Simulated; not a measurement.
## Charge state −1 of Sc_Al in AlN (F-43m)

How does the lattice of AlN (F-43m) respond to Sc_Al at charge −1, and which states lie at the filling edge? The model is a cell of 54 host atoms with 1 Al taken out and 1 Sc put in.

Method: plane-wave PAW DFT, r2SCAN; relaxation and single points of a defect supercell at fixed charge in a uniform background.

## 1. Starting point

The cell holds 54 atoms: 26 Al, 27 N and 1 Sc. Cell: a = 9.269 Å, b = 9.269 Å, c = 9.269 Å, α = 60.0°, β = 60.0°, γ = 60.0°. It derives from AlN (space group F-43m). Nearest the centre at fractional (0.333, 0.667, 0.667): Sc35 at 0.00 Å, N34 at 1.89 Å, N30 at 1.89 Å, N18 at 1.89 Å, N36 at 1.89 Å, Al23 at 3.09 Å, Al31 at 3.09 Å, Al5 at 3.09 Å. The cell carries charge −1.

Coordinates:

```xyz
54
Lattice="0.0000 6.5542 6.5542 6.5542 0.0000 6.5542 6.5542 6.5542 0.0000" Properties=species:S:1:pos:R:3 pbc="T T T"
Al    0.0000    0.0000    0.0000
N     1.0924    1.0924    1.0924
Al    2.1847    2.1847    0.0000
N     3.2771    3.2771    1.0924
Al    4.3695    4.3695    0.0000
N     5.4618    5.4618    1.0924
Al    2.1847    0.0000    2.1847
N     3.2771    1.0924    3.2771
Al    4.3695    2.1847    2.1847
N     5.4618    3.2771    3.2771
Al    6.5542    4.3695    2.1847
N     7.6466    5.4618    3.2771
Al    4.3695    0.0000    4.3695
N     5.4618    1.0924    5.4618
Al    6.5542    2.1847    4.3695
N     7.6466    3.2771    5.4618
Al    8.7389    4.3695    4.3695
N     9.8313    5.4618    5.4618
Al    0.0000    2.1847    2.1847
N     1.0924    3.2771    3.2771
Al    2.1847    4.3695    2.1847
N     3.2771    5.4618    3.2771
Al    4.3695    6.5542    2.1847
N     5.4618    7.6466    3.2771
Al    2.1847    2.1847    4.3695
N     3.2771    3.2771    5.4618
Al    4.3695    4.3695    4.3695
N     5.4618    5.4618    5.4618
Al    6.5542    6.5542    4.3695
N     7.6466    7.6466    5.4618
Al    4.3695    2.1847    6.5542
N     5.4618    3.2771    7.6466
Al    6.5542    4.3695    6.5542
N     7.6466    5.4618    7.6466
Sc    8.7389    6.5542    6.5542
N     9.8313    7.6466    7.6466
Al    0.0000    4.3695    4.3695
N     1.0924    5.4618    5.4618
Al    2.1847    6.5542    4.3695
N     3.2771    7.6466    5.4618
Al    4.3695    8.7389    4.3695
N     5.4618    9.8313    5.4618
Al    2.1847    4.3695    6.5542
N     3.2771    5.4618    7.6466
Al    4.3695    6.5542    6.5542
N     5.4618    7.6466    7.6466
Al    6.5542    8.7389    6.5542
N     7.6466    9.8313    7.6466
Al    4.3695    4.3695    8.7389
N     5.4618    5.4618    9.8313
Al    6.5542    6.5542    8.7389
N     7.6466    7.6466    9.8313
Al    8.7389    8.7389    8.7389
N     9.8313    9.8313    9.8313
```

Known beforehand: the electronic dielectric constant, 4.64, and the static one, 8.51, computed on the host (DFPT, PBEsol, on the r2SCAN cell), and a cell off the functional's own equilibrium shifts the ionic part.

The cell's shortest repeat is 9.3 Å.

The total moment is held at 1 μB.

## 2. Geometry, r2SCAN

Each atom starts 0.05 Å or so off its site in a random direction: a symmetric start keeps its symmetry, and would miss off-centre moves and Jahn–Teller distortions. Forces are taken at one point at (¼, ¼, ¼). The cell holds 1 electron more than the neutral one, with a uniform background that keeps it neutral on the whole. The electron count is odd, so at least one spin is unpaired; this run locks the moment at 1 μB.

Contents of qm1_M1.relax/input.yaml:

```yaml
crystal:
  lattice:
    - [0.0, 6.55418986, 6.55418986]
    - [6.55418986, 0.0, 6.55418986]
    - [6.55418986, 6.55418986, 0.0]
  atoms:
    - { symbol: Al, position: [0.0, 0.0, 0.0] }
    - { symbol: "N", position: [0.08333333, 0.08333333, 0.08333333] }
    - { symbol: Al, position: [0.0, 0.0, 0.33333333] }
    - { symbol: "N", position: [0.08333333, 0.08333333, 0.41666667] }
    - { symbol: Al, position: [0.0, 0.0, 0.66666667] }
    - { symbol: "N", position: [0.08333333, 0.08333333, 0.75] }
    - { symbol: Al, position: [0.0, 0.33333333, 0.0] }
    - { symbol: "N", position: [0.08333333, 0.41666667, 0.08333333] }
    - { symbol: Al, position: [0.0, 0.33333333, 0.33333333] }
    - { symbol: "N", position: [0.08333333, 0.41666667, 0.41666667] }
    - { symbol: Al, position: [0.0, 0.33333333, 0.66666667] }
    - { symbol: "N", position: [0.08333333, 0.41666667, 0.75] }
    - { symbol: Al, position: [0.0, 0.66666667, 0.0] }
    - { symbol: "N", position: [0.08333333, 0.75, 0.08333333] }
    - { symbol: Al, position: [0.0, 0.66666667, 0.33333333] }
    - { symbol: "N", position: [0.08333333, 0.75, 0.41666667] }
    - { symbol: Al, position: [0.0, 0.66666667, 0.66666667] }
    - { symbol: "N", position: [0.08333333, 0.75, 0.75] }
    - { symbol: Al, position: [0.33333333, 0.0, 0.0] }
    - { symbol: "N", position: [0.41666667, 0.08333333, 0.08333333] }
    - { symbol: Al, position: [0.33333333, 0.0, 0.33333333] }
    - { symbol: "N", position: [0.41666667, 0.08333333, 0.41666667] }
    - { symbol: Al, position: [0.33333333, 0.0, 0.66666667] }
    - { symbol: "N", position: [0.41666667, 0.08333333, 0.75] }
    - { symbol: Al, position: [0.33333333, 0.33333333, 0.0] }
    - { symbol: "N", position: [0.41666667, 0.41666667, 0.08333333] }
    - { symbol: Al, position: [0.33333333, 0.33333333, 0.33333333] }
    - { symbol: "N", position: [0.41666667, 0.41666667, 0.41666667] }
    - { symbol: Al, position: [0.33333333, 0.33333333, 0.66666667] }
    - { symbol: "N", position: [0.41666667, 0.41666667, 0.75] }
    - { symbol: Al, position: [0.33333333, 0.66666667, 0.0] }
    - { symbol: "N", position: [0.41666667, 0.75, 0.08333333] }
    - { symbol: Al, position: [0.33333333, 0.66666667, 0.33333333] }
    - { symbol: "N", position: [0.41666667, 0.75, 0.41666667] }
    - { symbol: Sc, position: [0.33333333, 0.66666667, 0.66666667], spin: 1.0 }
    - { symbol: "N", position: [0.41666667, 0.75, 0.75] }
    - { symbol: Al, position: [0.66666667, 0.0, 0.0] }
    - { symbol: "N", position: [0.75, 0.08333333, 0.08333333] }
    - { symbol: Al, position: [0.66666667, 0.0, 0.33333333] }
    - { symbol: "N", position: [0.75, 0.08333333, 0.41666667] }
    - { symbol: Al, position: [0.66666667, 0.0, 0.66666667] }
    - { symbol: "N", position: [0.75, 0.08333333, 0.75] }
    - { symbol: Al, position: [0.66666667, 0.33333333, 0.0] }
    - { symbol: "N", position: [0.75, 0.41666667, 0.08333333] }
    - { symbol: Al, position: [0.66666667, 0.33333333, 0.33333333] }
    - { symbol: "N", position: [0.75, 0.41666667, 0.41666667] }
    - { symbol: Al, position: [0.66666667, 0.33333333, 0.66666667] }
    - { symbol: "N", position: [0.75, 0.41666667, 0.75] }
    - { symbol: Al, position: [0.66666667, 0.66666667, 0.0] }
    - { symbol: "N", position: [0.75, 0.75, 0.08333333] }
    - { symbol: Al, position: [0.66666667, 0.66666667, 0.33333333] }
    - { symbol: "N", position: [0.75, 0.75, 0.41666667] }
    - { symbol: Al, position: [0.66666667, 0.66666667, 0.66666667] }
    - { symbol: "N", position: [0.75, 0.75, 0.75] }
  host:
    repeats: [3, 3, 3]
    atoms:
      - { symbol: Al, position: [0.0, 0.0, 0.0] }
      - { symbol: "N", position: [0.25, 0.25, 0.25] }
total_charge: -1
basis:
  ecutwfc: 500
  xc_grid: 2
hamiltonian:
  xc: r2scan
  pseudopotentials: { kind: paw, paw: { folder: soft_1 } }
kpoints:
  mp_grid: { grid: [1, 1, 1], shift: [0.25, 0.25, 0.25] }
magnetization:
  spin_polarized: true
  initial_magnetization: 1
  spin_locking: { lock_magnetization: hard }
scf:
  occupations: { method: fixed }
  max_iter: 80
output:
  forces: true
  charged_corrections:
    epsilon: 4.64
    static_epsilon: 8.51
    defect_position: [0.333333, 0.666667, 0.666667]
relax:
  f_tol: 0.02
  max_steps: 80
  random_displacement: { amplitude: 0.05, seed: 9317 }
checkpoint:
  write: "../qm1_M1.relax.run"
  compress: false
  write_wavefunctions: true
  write_every: 100000
```

On the command line:

```bash
> dft run input.yaml --threads 4 --pin off --max-ram 7536MiB --backend cpu --events-out ev --progress --plain --runs-dir out
```

Numbers of over 12 decimals in the logs are rounded to 6 here.

The log of the run:

```text
[... repeated set-up lines and file paths are left out, and long positions are rounded to six places ...]
Warning: This run holds its total moment fixed (magnetization.spin_locking.lock_magnetization: hard) and mixes its density by anderson or broyden (scf.mixing.algorithm, typed or taken by auto). [...]
Engine: dft, aarch64-unknown-linux-gnu
Pseudopotentials: kind: paw
Pseudopotential: Al, paw, valence charge 3, recommended cutoff 500 eV (meta_gga), soft_1/Al.paw
Pseudopotential: N, paw, valence charge 5, recommended cutoff 500 eV (meta_gga), soft_1/N.paw
Pseudopotential: Sc, paw, valence charge 11, recommended cutoff 500 eV (meta_gga), soft_1/Sc.paw
Functional definition: r2SCAN
  parameter k0 = 0.174
  parameter k1 = 0.065
  parameter a1 = 4.9479
  exchange = r2scan_x(k0 = k0, k1 = k1, a1 = a1)
  correlation = r2scan_c
Crystal: 54 atoms, lattice volume = 563.102 Å³
Basis set: ecut = 500 eV, 14331 PW (Γ), exchange–correlation on 144×144×144 points (8 copies of the dense FFT grid, shifted against one another)
Bands: 167, of which v1, the nominal top of the filled ones, is band 113 counted from 1 (112 counted from 0)
Symmetry: 1 space group operations
k-points: 1
Non-local potential: Al, projectors of the file, l = 0: 2, l = 1: 2, l = 2: 1
Non-local potential: N, projectors of the file, l = 0: 2, l = 1: 2, l = 2: 1
Non-local potential: Sc, projectors of the file, l = 0: 3, l = 1: 2, l = 2: 3, l = 3: 1
PAW form: soft (Blöchl's): semilocal exchange-correlation on the pseudo side does not see the compensation charge
PAW frozen core: Al, regenerated for the run's functional (the file was generated under x = pbe(κ = 0.804, μ = 0.219515), c = pbe(β = 0.066725))
PAW frozen core: N, regenerated for the run's functional (the file was generated under x = pbe(κ = 0.804, μ = 0.219515), c = pbe(β = 0.066725))
PAW frozen core: Sc, regenerated for the run's functional (the file was generated under x = pbe(κ = 0.804, μ = 0.219515), c = pbe(β = 0.066725))
PAW one-centre angular grid: Al, 302 points (default); XC on 160 Gauss nodes
PAW one-centre angular grid: N, 302 points (default); XC on 160 Gauss nodes
PAW one-centre angular grid: Sc, 590 points (default); XC on 224 Gauss nodes
Initial density: superposition of atomic densities (chi_scale 0.1, normalization cell, long waves kept (reshape's long-wave potential 0.17 eV rms))
Starting moments: Σ|m| = 1 μB on 1 of 54 sites
Initial wavefunctions: pseudopotential atomic-orbital guess
Functional: x = r2scan, c = r2scan; τ floored in thin density (d = 2e-4 eV/Å³)
SCF iter   1: F=—  HF=-26680.530058 eV  |F-HF|=—  |Δ(HF+E_count)|=         —  Δρ=6.69e-2 (↑6.68e-2 ↓6.69e-2)  dr2=1.38e2  dr2_τ=3.64e0  dr2_m=2.00e-1  M=1.000 μB ∫|m|=1.119 μB  β_m=1.20  ethr=3.10e-3  ⟨swp⟩=4.5  Hψ=1149  notcnv=0  defer=100
preconditioner: auto → Resta (q_TF=auto, 2.341 Å⁻¹)  ε∞=3.5  [insulator: Δε(μ)=0.044 eV  Ē_g=14.713 eV  n_scr=112 (ndim 8)  ℏωp=23.1 eV  f_vac=0.000  ε∞_Penn≈3.5]
spin=Collinear: Resta preconditioning applied to the charge; magnetization (m = ρ↑ − ρ↓) channel mixes plain (no charge-response kernel on spin).
SCF iter   2: F=—  HF=-26654.288924 eV  |F-HF|=—  |Δ(HF+E_count)|=    2.62e1  Δρ=3.62e-2 (↑3.50e-2 ↓3.62e-2)  dr2=3.85e1  dr2_τ=2.59e-1  dr2_m=1.14e-1  M=1.000 μB ∫|m|=1.113 μB  β_m=1.20  ethr=3.10e-3  ⟨swp⟩=3.0  Hψ=597  notcnv=0  defer=101  κ⁻¹=1.0e0(r=1)
SCF iter   3: F=—  HF=-26650.515722 eV  |F-HF|=—  |Δ(HF+E_count)|=    3.77e0  Δρ=1.86e-2 (↑1.86e-2 ↓1.79e-2)  dr2=4.65e0  dr2_τ=5.18e-2  dr2_m=4.67e-2  M=1.000 μB ∫|m|=1.145 μB  β_m=1.20  ethr=3.10e-3  ⟨swp⟩=3.5  Hψ=710  notcnv=0  defer=102  κ⁻¹=6.5e-2(r=2)
SCF iter   4: F=—  HF=-26651.200197 eV  |F-HF|=—  |Δ(HF+E_count)|=   6.84e-1  Δρ=1.28e-2 (↑1.26e-2 ↓1.28e-2)  dr2=2.06e0  dr2_τ=2.51e-2  dr2_m=6.30e-3  M=1.000 μB ∫|m|=1.195 μB  β_m=1.20  ethr=2.07e-3  ⟨swp⟩=2.5  Hψ=466  notcnv=0  defer=104  κ⁻¹=9.2e-3(r=3)
SCF iter   5: F=—  HF=-26651.459606 eV  |F-HF|=—  |Δ(HF+E_count)|=   2.59e-1  Δρ=4.48e-3 (↑4.15e-3 ↓4.48e-3)  dr2=2.59e-1  dr2_τ=8.02e-3  dr2_m=6.75e-3  M=1.000 μB ∫|m|=1.193 μB  β_m=1.20  ethr=9.15e-4  ⟨swp⟩=2.5  Hψ=525  notcnv=0  defer=104  κ⁻¹=2.1e-3(r=4)
SCF iter   6: F=—  HF=-26651.529381 eV  |F-HF|=—  |Δ(HF+E_count)|=   6.98e-2  Δρ=1.64e-3 (↑1.64e-3 ↓1.39e-3)  dr2=3.76e-2  dr2_τ=4.42e-4  dr2_m=1.72e-3  M=1.000 μB ∫|m|=1.153 μB  β_m=1.20  ethr=1.15e-4  ⟨swp⟩=2.5  Hψ=381  notcnv=0  defer=104  κ⁻¹=9.6e-4(r=5)
SCF iter   7: F=—  HF=-26651.538275 eV  |F-HF|=—  |Δ(HF+E_count)|=   8.89e-3  Δρ=7.51e-4 (↑7.51e-4 ↓7.46e-4)  dr2=1.23e-2  dr2_τ=1.24e-4  dr2_m=6.50e-5  M=1.000 μB ∫|m|=1.151 μB  β_m=1.20  ethr=1.67e-5  ⟨swp⟩=3.0  Hψ=469  notcnv=0  defer=105  κ⁻¹=9.0e-5(r=6)
SCF iter   8: F=—  HF=-26651.539515 eV  |F-HF|=—  |Δ(HF+E_count)|=   1.24e-3  Δρ=3.90e-4 (↑3.83e-4 ↓3.90e-4)  dr2=2.50e-3  dr2_τ=3.36e-5  dr2_m=3.12e-5  M=1.000 μB ∫|m|=1.157 μB  β_m=1.20  ethr=5.48e-6  ⟨swp⟩=2.5  Hψ=521  notcnv=0  defer=105  κ⁻¹=3.5e-5(r=7)
SCF iter   9: F=—  HF=-26651.540520 eV  |F-HF|=—  |Δ(HF+E_count)|=   1.00e-3  Δρ=2.21e-4 (↑2.21e-4 ↓1.96e-4)  dr2=7.30e-4  dr2_τ=7.69e-6  dr2_m=1.45e-5  M=1.000 μB ∫|m|=1.154 μB  β_m=1.20  ethr=1.11e-6  ⟨swp⟩=2.5  Hψ=448  notcnv=0  defer=105  κ⁻¹=2.9e-6(r=8)
[...]
relax step  11: F+E_penalty+E_count = -26654.05111584 eV  Δ(F+E_penalty+E_count) = -1.519e-3 eV  max|allowed force component| = 2.216e-2 eV/Å  Δτ_max = 0.0073 Å  (8 SCF iters, dr2 threshold 5.84e-7 eV, accepted)
[...]
relax step  12: F+E_penalty+E_count = -26654.05129986 eV  Δ(F+E_penalty+E_count) = -1.840e-4 eV  max|allowed force component| = 5.520e-3 eV/Å  Δτ_max = 0.0017 Å  (7 SCF iters, accepted)
NSCF: frozen V_eff on 1 k-points
the band table was solved once a step of the walk had ended and its energy, with any forces and stress, was formed, with the checks that follow a solve (1949 applications of the Hamiltonian). They found nothing against the state; [...]
iter 1 solved again at ethr=1.70e-12 eV; its pass at ethr=3.10e-3 eV (dr2=3.83e-9 eV) is discarded
SCF iter   1: F=—  HF=-26654.051300 eV  |F-HF|=—  |Δ(HF+E_count)|=         —  Δρ=5.45e-7 (↑5.35e-7 ↓5.45e-7)  dr2=3.80e-9  dr2_τ=5.65e-11  dr2_m=7.72e-11  M=1.000 μB ∫|m|=1.081 μB  β_m=1.20  ethr=1.70e-12  ⟨swp⟩=2.0  Hψ=1155  notcnv=0
SCF iter   2: F=-26654.051300 eV  HF=-26654.051300 eV  |F-HF|=1.74e-9  |Δ(HF+E_count)|=   1.73e-9  Δρ=3.94e-7 (↑3.94e-7 ↓3.92e-7)  dr2=2.11e-9  dr2_τ=2.53e-11  dr2_m=5.01e-12  M=1.000 μB ∫|m|=1.081 μB  ethr=1.69e-12  ⟨swp⟩=2.0  Hψ=567  notcnv=0
SCF 13 converged in 2 iterations: F = -26654.051300 eV  dr2 = 2.11e-9
NSCF: frozen V_eff on 1 k-points
the band table was solved once a step of the walk had ended and its energy, with any forces and stress, was formed, with the checks that follow a solve (1284 applications of the Hamiltonian). They found nothing against the state; [...]
SCF converged after 2 iterations
Stability not checked: this state was not tested for a lower state beside it, because the mixer in use, unlike msr1, does not test its closes by its own steps (another_mixer; see scf.mixing.algorithm and scf.lower_state_search)
Magnetization: 1.0000 μB (113.0000 up, 112.0000 down)
Absolute magnetization: 1.0827 μB (∫|ρ↑−ρ↓|, with the PAW one-centre terms)
Spin contamination: 0.0034 ħ² per cell (⟨S²⟩ above its minimum at these occupations)
Per-site moments (μB) at R_I (Å): [(0.000282185, 0.780488), (0.00193137, 0.778210), (0.0017634, 0.768253), [... 51 left out ...]
Free energy (F): -26654.051300 eV
Harris-Foulkes:  -26654.051300 eV  (|F-HF|=1.74e-9)
Internal energy: -26654.051300 eV  (E = F + TS)
E sigma→0 (E₀):  -26654.051300 eV
Fermi energy:    10.808997 (↑ 10.808997, ↓ 7.052339) eV
--- Per-component energies (eV) ---
  E_band       = 182.475218
  E_kinetic    = 4480.190686
  E_local      = -6736.495367  (includes V_loc(G=0)·N_el)
  E_nonlocal   = 1311.393623
  E_hartree    = 2539.752029
  E_xc         = -2660.272116
  E_vxc        = -3285.035352  (∫ρ·V_xc dr)
  E_paw        = -16861.902055  (= ΣΔE_a)
  E_vpaw       = -843.880109  (= ΣTr[D̂ρ^β])
  E_aug_tail   = -0.000138  (compensation charges beyond the density's cutoff)
  E_vtau       = 176.798068  (kinetic-family band-sum trace: ∫τ·v_τ [+ j·A + Jᵃ·Aᵃ] dr)
  E_ewald      = -8724.118411
  E_core_change = -2.599552  (= ΣΔE_core)
  E_smearing   = -0.000000  (= −TS)
  E_closure    = -0.000000  (closes the sum)
  E_deformation_potential = -17.486003  (in the stress; not in F)
  Σ components = -26654.051300   (vs F -26654.051300, Δ=0.00e0)
--- Forces (eV/Å), atoms counted from 1 ---
  atom   1  Al     0.00295241    -0.00080881    -0.00002497
  atom   2  N      0.00048960     0.00006198     0.00118112
  [... 2 atoms left out ...]
  atom   5  Al     0.00129108    -0.00156863     0.00133051
  [... 7 atoms left out ...]
  atom  13  Al     0.00154516     0.00127101    -0.00124862
  [... 4 atoms left out ...]
  atom  18  N     -0.00489863    -0.00086214     0.00094845
  [... 4 atoms left out ...]
  atom  23  Al    -0.00097754     0.00026218    -0.00104760
  [... 6 atoms left out ...]
  atom  30  N      0.00116398    -0.00603353     0.00136584
  atom  31  Al    -0.00052242    -0.00136055    -0.00044897
  [... 2 atoms left out ...]
  atom  34  N      0.00111758     0.00005139    -0.00462953
  atom  35  Sc    -0.00209827    -0.00078913    -0.00282859
  atom  36  N      0.00270753     0.00110261     0.00372383
  [... 16 atoms left out ...]
  atom  53  Al     0.00010272    -0.00135471    -0.00073500
  [... 1 atom left out ...]
  max |Σ_I F_I| component: 2.76e-2 eV/Å
--- Charged-cell corrections in eV (Makov–Payne, q = -1.000 e, ε = 8.510) ---
  F (periodic)     = -26654.051300  (uncorrected; the corrections below are reported, never added to it)
  E_corr1          = +0.295917  (monopole, q²α_M/2εL)
  F Makov-Payne    = -26653.755383  (F + E_corr1; no measured alignment; for a localised charge, not one spread in a band: unchecked)
  no potential alignment in this run, which stands beside a crystal: run the host's input off dft write-host-input, and read the two finished runs by dft place-levels (neither reads a slab, a wire or a sheet, whose cell leaves a vacuum)
--- Band table (eV) ---
  k-point 0 ↑: bands = ["-40.9764", "-18.8766", "-18.8766", "-18.8027", [... 159 left out ...] "18.2038", "18.2496", "18.2497", "18.4143"]
  k-point 0 ↓: bands = ["-40.8063", "-18.7633", "-18.7633", "-18.5084", [... 159 left out ...] "18.2634", "18.2635", "18.4185", "18.4483"]
--- Relaxed structure (12 steps of the walk, 9 accepted, 0 SCFs on fresh bases) ---
  F+E_penalty+E_count = -26654.05129986 eV   max|allowed force component| = 5.520e-3 eV/Å
  atoms:
    - { symbol: Al, position: [0.001051, -0.001921, -0.000686] }
    - { symbol: N, position: [0.084204, 0.081791, 0.083046] }
    [... 2 atoms left out ...]
    - { symbol: Al, position: [-0.002832, 0.000993, 0.667563] }
    [... 7 atoms left out ...]
    - { symbol: Al, position: [-0.002838, 0.666313, 0.002258] }
    [... 4 atoms left out ...]
    - { symbol: N, position: [0.060956, 0.758880, 0.760154] }
    [... 4 atoms left out ...]
    - { symbol: Al, position: [0.335112, 0.000153, 0.667506] }
    [... 6 atoms left out ...]
    - { symbol: N, position: [0.427743, 0.392108, 0.760150] }
    - { symbol: Al, position: [0.335105, 0.666248, 0.001429] }
    [... 2 atoms left out ...]
    - { symbol: N, position: [0.427742, 0.758876, 0.393371] }
    - { symbol: Sc, position: [0.330000, 0.661166, 0.662415] }
    - { symbol: N, position: [0.423510, 0.754620, 0.755913] }
    [... 16 atoms left out ...]
    - { symbol: Al, position: [0.669033, 0.666249, 0.667501] }
    [... 1 atom left out ...]
```

It took 4.3 min on 4 threads of Arm Neoverse V1, shared host; peak memory 1.9 GiB; 17 min of CPU time.

Relaxation path:

```csv
step,energy less that of the first step (eV),largest force component (eV/Å)
1,0.0000,3.0000
2,-1.7112,1.1228
3,-2.1902,0.2410
4,-2.1685,0.3464
5,-2.2087,0.0951
6,-2.2370,0.5225
7,-1.3001,2.0742
8,-2.4611,0.4337
9,-2.4538,0.4358
10,-2.5087,0.0967
11,-2.5103,0.0222
12,-2.5104,0.0055
```

Relaxation steps 4, 7, 9 were tried and not accepted.

The atoms that moved most (Å, from the sites as typed, ahead of the random displacement, the mean shift of all atoms taken out):

```csv
atom,dx,dy,dz,length
N18,0.136,-0.083,-0.084,0.180
N30,-0.083,0.136,-0.083,0.180
N34,-0.084,-0.083,0.136,0.180
N36,0.080,0.080,0.080,0.139
Sc35,-0.053,-0.053,-0.053,0.092
Al29,0.036,-0.043,0.036,0.067
Al33,0.036,0.036,-0.044,0.067
Al17,-0.043,0.036,0.036,0.067
```

The largest force component ends at 0.0055 eV/Å, within the tolerance of 0.02 eV/Å. The energy fell by 2.51 eV, counted from the randomly displaced start.

Neighbours of Sc35 at the end:

```csv
atom,distance (Å)
N34,2.040
N18,2.040
N30,2.040
N36,2.123
Al29,2.964
Al33,2.964
Al17,2.964
Al21,3.119
Al5,3.119
Al25,3.119
Al47,3.119
Al51,3.119
Al13,3.119
```

(Continued in part 2 of 2.)

[Logs are printed without paths, hosts, clocks, repeated set-up lines and the standing remarks that a program may print on its own settings, such as how far it seeks lower states.]

[Hosts, paths, dates, database ids (printed as entryN), source tags and the programs' standing remarks are cut or masked in the printed files.]

[A defect's name tells the site on which it was built; relaxed atoms can leave that site.]

[For some hosts the program warned that the k-mesh of the response run may be too coarse for force constants and the static dielectric constant; such warnings are not shown here.]
